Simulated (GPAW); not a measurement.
Consider SnPbS2 (R-3m).

```
Pb Sn S
1.0
     2.09644    1.21038    6.85332
    -2.09644    1.21038    6.85332
     0.00000   -2.42076    6.85332
Pb Sn S
1 1 2
Direct
  0.00000 0.00000 0.00000
  0.50000 0.50000 0.50000
  0.75279 0.75279 0.75279
  0.24721 0.24721 0.24721
```

Absorber: atom 2, with 6 S at 2.93 Å (octahedral, site symmetry -3m). Method: GPAW, LDA, excited-electron core hole (neutral cell), 12-atom cell with 7.3 Å between holes, 3×3×3 k points, dipole transitions, Gaussian full width 8.49 eV, without spin-orbit coupling.

What does the Sn K edge look like?

Main maxima up to 27 eV above the zero (height): 2.0 eV (1.48) and 14.2 eV (0.86). A K edge sees empty p states on the absorber. 

The Sn K spectrum (energy from the lowest empty level; intensity scaled to a mean of 1 over the first 20 eV; polarised curves are means over the symmetry-equivalent atoms):

| E (eV) | isotropic | ε ⊥ c | ε ∥ c |
| --- | --- | --- | --- |
| -2.0 | 0.93 | 0.92 | 0.95 |
| -1.5 | 1.04 | 1.03 | 1.06 |
| -1.0 | 1.15 | 1.14 | 1.17 |
| -0.5 | 1.25 | 1.24 | 1.26 |
| 0.0 | 1.33 | 1.32 | 1.34 |
| 0.5 | 1.40 | 1.39 | 1.41 |
| 1.0 | 1.45 | 1.44 | 1.45 |
| 1.5 | 1.47 | 1.47 | 1.48 |
| 2.0 | 1.48 | 1.48 | 1.48 |
| 2.5 | 1.47 | 1.47 | 1.46 |
| 3.0 | 1.44 | 1.44 | 1.43 |
| 3.5 | 1.39 | 1.39 | 1.38 |
| 4.0 | 1.33 | 1.34 | 1.32 |
| 4.5 | 1.27 | 1.27 | 1.26 |
| 5.0 | 1.20 | 1.20 | 1.19 |
| 5.5 | 1.13 | 1.14 | 1.13 |
| 6.0 | 1.07 | 1.07 | 1.06 |
| 6.5 | 1.01 | 1.01 | 1.01 |
| 7.0 | 0.95 | 0.95 | 0.96 |
| 7.5 | 0.91 | 0.91 | 0.92 |
| 8.0 | 0.88 | 0.87 | 0.88 |
| 8.5 | 0.85 | 0.85 | 0.86 |
| 9.0 | 0.83 | 0.83 | 0.84 |
| 9.5 | 0.82 | 0.82 | 0.83 |
| 10.0 | 0.82 | 0.81 | 0.83 |
| 10.5 | 0.82 | 0.81 | 0.83 |
| 11.0 | 0.82 | 0.82 | 0.84 |
| 11.5 | 0.83 | 0.83 | 0.84 |
| 12.0 | 0.84 | 0.84 | 0.85 |
| 12.5 | 0.85 | 0.84 | 0.85 |
| 13.0 | 0.85 | 0.85 | 0.86 |
| 13.5 | 0.86 | 0.86 | 0.86 |
| 14.0 | 0.86 | 0.86 | 0.86 |
| 14.5 | 0.86 | 0.86 | 0.86 |
| 15.0 | 0.86 | 0.86 | 0.85 |
| 15.5 | 0.85 | 0.85 | 0.85 |
| 16.0 | 0.84 | 0.85 | 0.84 |
| 16.5 | 0.83 | 0.84 | 0.83 |
| 17.0 | 0.82 | 0.83 | 0.81 |
| 17.5 | 0.81 | 0.82 | 0.80 |
| 18.0 | 0.80 | 0.81 | 0.79 |
| 18.5 | 0.80 | 0.80 | 0.79 |
| 19.0 | 0.79 | 0.80 | 0.78 |
| 19.5 | 0.79 | 0.79 | 0.78 |
| 20.0 | 0.79 | 0.80 | 0.78 |
| 20.5 | 0.80 | 0.80 | 0.79 |
| 21.0 | 0.80 | 0.81 | 0.80 |
| 21.5 | 0.82 | 0.82 | 0.81 |
| 22.0 | 0.83 | 0.83 | 0.83 |
| 22.5 | 0.84 | 0.84 | 0.84 |
| 23.0 | 0.86 | 0.86 | 0.86 |
| 23.5 | 0.87 | 0.87 | 0.87 |
| 24.0 | 0.88 | 0.88 | 0.89 |
| 24.5 | 0.89 | 0.89 | 0.90 |
| 25.0 | 0.90 | 0.90 | 0.91 |
| 25.5 | 0.91 | 0.90 | 0.92 |
| 26.0 | 0.91 | 0.90 | 0.93 |
| 26.5 | 0.92 | 0.91 | 0.94 |
| 27.0 | 0.92 | 0.91 | 0.94 |
| 27.5 | 0.92 | 0.91 | 0.94 |
| 28.0 | 0.92 | 0.90 | 0.94 |
| 28.5 | 0.91 | 0.90 | 0.94 |
| 29.0 | 0.91 | 0.90 | 0.93 |
| 29.5 | 0.91 | 0.90 | 0.92 |
| 30.0 | 0.90 | 0.89 | 0.91 |
| 30.5 | 0.89 | 0.89 | 0.90 |
| 31.0 | 0.89 | 0.88 | 0.89 |

The script folds with a Gaussian, whereas the core hole's own line is a Lorentzian, so the onset is too steep and the first peak too high. The unit cell's mesh shows no gap over 0.35 eV. That is right for a metallic compound; for a small-gap or correlated insulator it would be the fault of the functional or of the assumed magnetic order, and the hole would be screened too well. The structure is a computed Materials Project entry and may be a hypothetical form.

What the underlying runs cost (GPAW, LDA, SnPbS2, cutoff 430 eV), all on 2 MPI ranks of Arm Neoverse V2, shared host:

| run | atoms | k-mesh | spectrum's k-mesh | empty bands | core hole | wall time |
| --- | --- | --- | --- | --- | --- | --- |
| SCF | 4 | 7×7×7 | – | – | – | 91 s |
| core-level spectrum | 12 | 3×3×3 | 3×3×3 | 189 | XCH | 7.1 min |

[Banner, clock and machine lines of the logs are left out without a mark of their own.]

[Logs are printed without paths, hosts, clocks, repeated set-up lines and the standing remarks that a program may print on its own settings, such as how far it seeks lower states.]

[Hosts, paths, dates, database ids (printed as entryN), source tags and the programs' standing remarks are cut or masked in the printed files.]

[Lists of maxima count a maximum above −3 eV only where it reaches 4 % of the highest in the window and stands out from its surroundings by 2 % of it (1.5 % where it reaches 55 %); shoulders and weaker maxima are passed over, and of the rest the first, up to two pre-edge ones and the few strongest are named.]
